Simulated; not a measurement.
# Mg_i (4-fold void) in MgSc2S4 (Fd-3m), charge −1, part 2 of 2

Aim: the structure, spin and electronic states of Mg_i (4-fold void) in MgSc2S4 (Fd-3m) with charge −1. The model is a cell of 56 host atoms with 1 Mg put in.

Plane-wave PAW DFT, PBEsol; relaxation and single points of a defect supercell at fixed charge in a uniform background.

So far: Starting point; Relaxation, PBEsol.

### Step 3. Levels and charges at this geometry

Level of this step: plane-wave PAW DFT, PBEsol; single point of a charged defect supercell on the structure relaxed with PBEsol.

The relaxed structure is kept and the sampling changed to a 2×2×2 shifted mesh. This run also reports how far each state near the gap is spread, and the spin density at the nuclei.

The sampling is now a 2×2×2 shifted mesh.

Contents of qm1_M1.point/input.yaml:

```yaml
crystal:
  checkpoint: "../qm1_M1.relax.run"
  host: checkpoint
total_charge: -1
basis:
  ecutwfc: 420
  xc_grid: 2
hamiltonian:
  xc: pbesol
kpoints:
  mp_grid: { grid: [2, 2, 2], shift: [0.5, 0.5, 0.5] }
magnetization:
  spin_polarized: true
  initial_magnetization: 1
  spin_locking: { lock_magnetization: hard }
scf:
  occupations: { method: fermi_dirac, width: 0.01 }
  max_iter: 80
output:
  forces: true
  eigenvalues: true
  charged_corrections:
    epsilon: 6.61
    static_epsilon: 15.67
    defect_position: [0.161988, 0.125, 0.088012]
  eigenstates: { localisation: true }
  populations: true
  efg: {}
checkpoint:
  read: "../qm1_M1.relax.run"
  write: "../qm1_M1.point.run"
  compress: false
  write_wavefunctions: false
  write_every: 100000
```

On the command line:

```
> dft run input.yaml --threads 4 --pin off --max-ram 14131MiB --backend cpu --events-out ev --progress --plain --runs-dir out
```

Numbers of over 12 decimals in the logs are rounded to 6 here.

Output:

```text
[...]
crystal.checkpoint: the structure is that of <dir>, a `relax` run, at its step 6: its result, under pbesol at a charge of -1 e; 57 atoms read, 0 with a starting moment; crystal.structure_sha256 for this input is
[...]
Crystal: 57 atoms, lattice volume = 1184.527 Å³
Basis set: ecut = 420 eV, 23031 PW (Γ), exchange–correlation on 144×144×144 points (8 copies of the dense FFT grid, shifted against one another)
Bands: 287, of which v1, the nominal top of the filled ones, is band 230 counted from 1 (229 counted from 0)
Symmetry: 1 space group operations
[...]
k-points: 4 of 8 (time reversal used)
[...]
Stability of the state it starts from, as read at its close in the collinear treatment: not read negative (Ritz values of 1 − χ₀K, real part plus size of imaginary part, from 0.85 to 1.1, by its mixing steps under no symmetry); [...]
Starting moments: Σ|m| = 1 μB on 57 of 57 sites; this step starts from the density that it was given
[...]
iter 1 solved again at ethr=1.90e-6 eV; its pass at ethr=3.10e-3 eV (dr2=8.73e-3 eV) is discarded
SCF iter   1: F=—  HF=-79400.461382 eV  |F-HF|=—  |Δ(HF+E_count)|=         —  Δρ=6.37e-4 (↑6.37e-4 ↓3.89e-4)  dr2=7.42e-3  dr2_m=1.46e-3  M=1.000 μB ∫|m|=1.095 μB  β_m=0.30  ethr=1.90e-6  ⟨swp⟩=5.0  Hψ=14966  notcnv=0
[...]
spin=Collinear: Kerker preconditioning applied to the charge; magnetization (m = ρ↑ − ρ↓) channel mixes plain (no charge-response kernel on spin).
SCF iter   2: F=—  HF=-79400.461880 eV  |F-HF|=—  |Δ(HF+E_count)|=   4.98e-4  Δρ=5.03e-4 (↑5.03e-4 ↓2.93e-4)  dr2=4.67e-3  dr2_m=9.07e-4  M=1.000 μB ∫|m|=1.094 μB  β_m=0.65  ethr=1.62e-6  ⟨swp⟩=1.0  Hψ=2296  notcnv=0
[...]
SCF iter  10: F=-79400.463902 eV  HF=-79400.463903 eV  |F-HF|=4.09e-8  |Δ(HF+E_count)|=   8.80e-9  Δρ=6.63e-7 (↑6.63e-7 ↓5.54e-7)  dr2=5.75e-8  dr2_m=1.86e-10  M=1.000 μB ∫|m|=1.094 μB  ethr=2.18e-11  ⟨swp⟩=5.1  Hψ=6530  notcnv=0
SCF 1 converged in 10 iterations: F = -79400.463902 eV  dr2 = 5.75e-8
[...]
SCF converged after 10 iterations
[...]
Magnetization: 1.0000 μB (230.0000 up, 229.0000 down)
Absolute magnetization: 1.0929 μB (∫|ρ↑−ρ↓|, with the PAW one-centre terms)
[...]
Per-site moments (μB) at R_I (Å): [(2.1129217470689237e-5, 0.936153), (3.0110410948950702e-5, 0.996770), (-0.000174322, 0.997453), [... 54 left out ...]
Free energy (F): -79400.463902 eV
[...]
Internal energy: -79400.454220 eV  (E = F + TS)
E sigma→0 (E₀):  -79400.459061 eV
Entropy (-TS):   -0.009683 eV (-0.170 meV/atom)
Fermi energy:    8.085807 (↑ 8.086100, ↓ 8.043420) eV
[...]
--- Forces (eV/Å), atoms counted from 1 ---
  atom   1  Mg    -0.00735335    -0.01116404    -0.01169114
  atom   2  Mg     0.01010512    -0.00131349     0.00113649
  [... 2 atoms left out ...]
  atom   5  Mg     0.00675146     0.00813177     0.00662871
  [... 11 atoms left out ...]
  atom  17  Sc     0.00574453     0.00627111    -0.00391296
  [... 7 atoms left out ...]
  atom  25  S     -0.02794957     0.01662574     0.01619315
  [... 9 atoms left out ...]
  atom  35  S      0.03153552    -0.01694019    -0.01915565
  [... 1 atom left out ...]
  atom  37  S      0.03005070     0.02155236    -0.01984478
  [... 8 atoms left out ...]
  atom  46  S     -0.03711926     0.01256951    -0.02878497
  [... 2 atoms left out ...]
  atom  49  S     -0.03362141    -0.02651537     0.02158497
  [... 3 atoms left out ...]
  atom  53  S      0.03303188    -0.01414759     0.02831867
  [... 3 atoms left out ...]
  atom  57  Mg     0.00032839     0.00071938     0.00079433
  max |Σ_I F_I| component: 9.21e-7 eV/Å
--- PAW observables at the nuclei: V_zz in 10²¹ V/m², potentials from the cell's mean, atoms counted from 1 ---
  atom   1  Mg V_zz =    -2.367917   η = 0.0050   by run symmetry: allowed
            electrostatic potential = -1100.704275 V   contact ρ = 7764.267087 e/Å³   contact ρ_s (e/Å³): all electrons -0.007008, valence -0.006927
  [... 6 lines on atoms farther from the defect left out ...]
  atom   5  Mg V_zz =    -2.371410   η = 0.0041   by run symmetry: allowed
[...]
atom  17  Sc V_zz =    -0.529155   η = 0.3942   by run symmetry: allowed
[...]
atom  25  S  V_zz =    +3.608544   η = 0.7755   by run symmetry: allowed
[...]
atom  35  S  V_zz =    +3.598715   η = 0.7746   by run symmetry: allowed
[...]
atom  37  S  V_zz =    +3.626396   η = 0.7849   by run symmetry: allowed
[...]
atom  46  S  V_zz =    +3.651117   η = 0.7864   by run symmetry: allowed
[...]
atom  49  S  V_zz =    +3.628174   η = 0.7805   by run symmetry: allowed
[...]
atom  53  S  V_zz =    +3.649168   η = 0.7898   by run symmetry: allowed
[...]
atom  57  Mg V_zz =    +0.043073   η = 0.8850   by run symmetry: allowed
[...]
--- Charged-cell corrections in eV (Makov–Payne, q = -1.000 e, ε = 6.610 of the electrons, 15.670 with the ions) ---
[...]
E_corr1          = +0.292086  (monopole, q²α_M/2εL)
  F Makov-Payne    = n/a  (the rows are of the electrons' constant alone; dft place-levels tells what screens the charge)
[...]
--- Band table (eV; the first three rows and the last of 8) ---
[...]
[... further k-points left out ...]
--- Löwdin populations: 57 sites ---
  site symbol       q [e]    m [muB]
     0     Mg      8.5859    -0.0002
     1     Mg      8.5835     0.0000
  [... 2 atoms left out ...]
     4     Mg      8.5859    -0.0002
  [... 11 atoms left out ...]
    16     Sc     10.2581     0.0642
  [... 7 atoms left out ...]
    24      S      6.7979    -0.0011
  [... 9 atoms left out ...]
    34      S      6.7977    -0.0011
  [... 1 atom left out ...]
    36      S      6.7983    -0.0015
  [... 8 atoms left out ...]
    45      S      6.7984    -0.0017
  [... 2 atoms left out ...]
    48      S      6.7979    -0.0015
  [... 3 atoms left out ...]
    52      S      6.7983    -0.0017
  [... 3 atoms left out ...]
    56     Mg      8.5779     0.0005
  spilling = 0.005640 (of n_electrons = 459.000000)
```

The job ended after 2.7 min (4 threads of Intel Xeon Platinum 8375C at 2.90GHz (Ice Lake), shared host; peak memory 6.4 GiB; 9.7 min of CPU time).

Reading the cycles: dr2 is the Hartree energy of the density residual (eV), the measure of convergence; HF is the Harris–Foulkes estimate of the energy, which meets the free energy F at convergence.

Under PBEsol at a 2×2×2 shifted mesh the largest force component on this structure is 0.04 eV/Å.

From eigenstates.tsv, first k-point; energies on the run's zero. The participation number counts the atoms that a state is spread over, of 57; bands count from 0.

```csv
spin,band,energy (eV),occupation,participation,largest share on,share
down,223,5.576,1.00,29.7,S32,0.07
down,224,5.578,1.00,29.3,S32,0.07
down,225,5.684,1.00,32.5,S43,0.05
down,226,5.944,1.00,36.3,S32,0.04
down,227,5.946,1.00,36.3,S41,0.04
down,228,7.921,1.00,33.2,Sc11,0.06
down,229,8.149,0.00,30.1,Sc17,0.05
down,230,8.153,0.00,30.2,Sc19,0.05
down,231,8.294,0.00,31.4,Sc17,0.06
down,232,8.295,0.00,31.6,Sc21,0.06
down,233,8.394,0.00,32.4,Sc12,0.06
up,224,5.573,1.00,29.4,S32,0.07
up,225,5.679,1.00,32.5,S43,0.05
up,226,5.939,1.00,36.4,S32,0.04
up,227,5.943,1.00,36.3,S41,0.04
up,228,7.895,1.00,32.6,Sc11,0.06
up,229,8.085,0.52,29.7,Sc10,0.05
up,230,8.111,0.08,29.7,Sc11,0.06
up,231,8.254,0.00,31.2,Sc19,0.06
up,232,8.260,0.00,31.4,Sc22,0.06
up,233,8.359,0.00,32.6,Sc12,0.06
up,234,8.555,0.00,28.0,Sc12,0.07
```

Valence electrons by atom (Löwdin), nearest atoms first, with the excess over far atoms of the same element, which can also hold differences between inequivalent host sites (the log counts sites from 0):

```
atom  distance from the centre (Å)  electrons  excess
Mg57                          0.55      8.578  -0.006
 S49                          2.26      6.798   0.082
 S25                          2.27      6.798   0.082
 S46                          2.67      6.798   0.082
 S53                          2.68      6.798   0.082
 Mg1                          2.77      8.586   0.002
 Mg5                          2.77      8.586   0.002
 S37                          3.04      6.798   0.082
```

The largest moments in the atoms' spheres: Sc10 0.06, Sc9 0.05, Sc11 0.04, Sc21 0.04, Sc22 0.04, Sc15 0.04 μB.

Contact couplings A = (2/3) μ0 ge μB gN μN ρs / (2S h), for each element's most abundant magnetic isotope:

| atom | isotope | distance from the centre (Å) | contact spin density (e/Å³) | A (MHz) |
| --- | --- | --- | --- | --- |
| Sc10 | 45Sc | 5.32 | -0.0390 | -6.3 |
| Sc9 | 45Sc | 4.92 | -0.0348 | -5.6 |
| Sc11 | 45Sc | 4.92 | -0.0280 | -4.5 |
| Sc21 | 45Sc | 3.50 | -0.0222 | -3.6 |
| Sc22 | 45Sc | 4.04 | -0.0221 | -3.6 |
| Sc14 | 45Sc | 3.49 | -0.0200 | -3.2 |
| Sc15 | 45Sc | 4.04 | -0.0199 | -3.2 |
| Sc20 | 45Sc | 6.43 | -0.0192 | -3.1 |
| Sc18 | 45Sc | 6.43 | -0.0192 | -3.1 |
| Sc13 | 45Sc | 5.94 | -0.0179 | -2.9 |

### Step 4. What came out

* charge: −1
* total moment: 1.00 μB, locked in the input
* energy gained in the first finished relaxation of this state as set up: 2.57 eV, from the start as set up
* largest displacement from the places given at the start: 0.54 Å
* neighbours of Mg57: S 2.62, S 2.62, S 2.62, S 2.62, S 2.62, S 2.63 Å
* states at the filling edge: filled in part

In words: At charge −1 the cell relaxes by 2.57 eV from its start (a figure that depends in part on that start) in its first finished relaxation; after the last one (PBEsol) atoms stand up to 0.54 Å from the places given at the start. The energy fell by 2.565 eV from the randomly displaced start; against the sites as typed, Mg57 ends farthest off, by 0.54 Å, once the mean shift is taken out. Under PBEsol at a 2×2×2 shifted mesh, some levels at the filling edge are filled in part, under a smearing of 0.01 eV. Under PBEsol the spin or a carrier reads as spread out; as far as it is, those hyperfine couplings shrink as the cell grows and aren't those of a centre alone. What this leaves open: PBEsol makes the gap too small and tends to spread out bound carriers.

[Logs are printed without paths, hosts, clocks, repeated set-up lines and the standing remarks that a program may print on its own settings, such as how far it seeks lower states.]

[Hosts, paths, dates, database ids (printed as entryN), source tags and the programs' standing remarks are cut or masked in the printed files.]

[A defect's name tells the site on which it was built; relaxed atoms can leave that site.]

[For some hosts the program warned that the k-mesh of the response run may be too coarse for force constants and the static dielectric constant; such warnings are not shown here.]
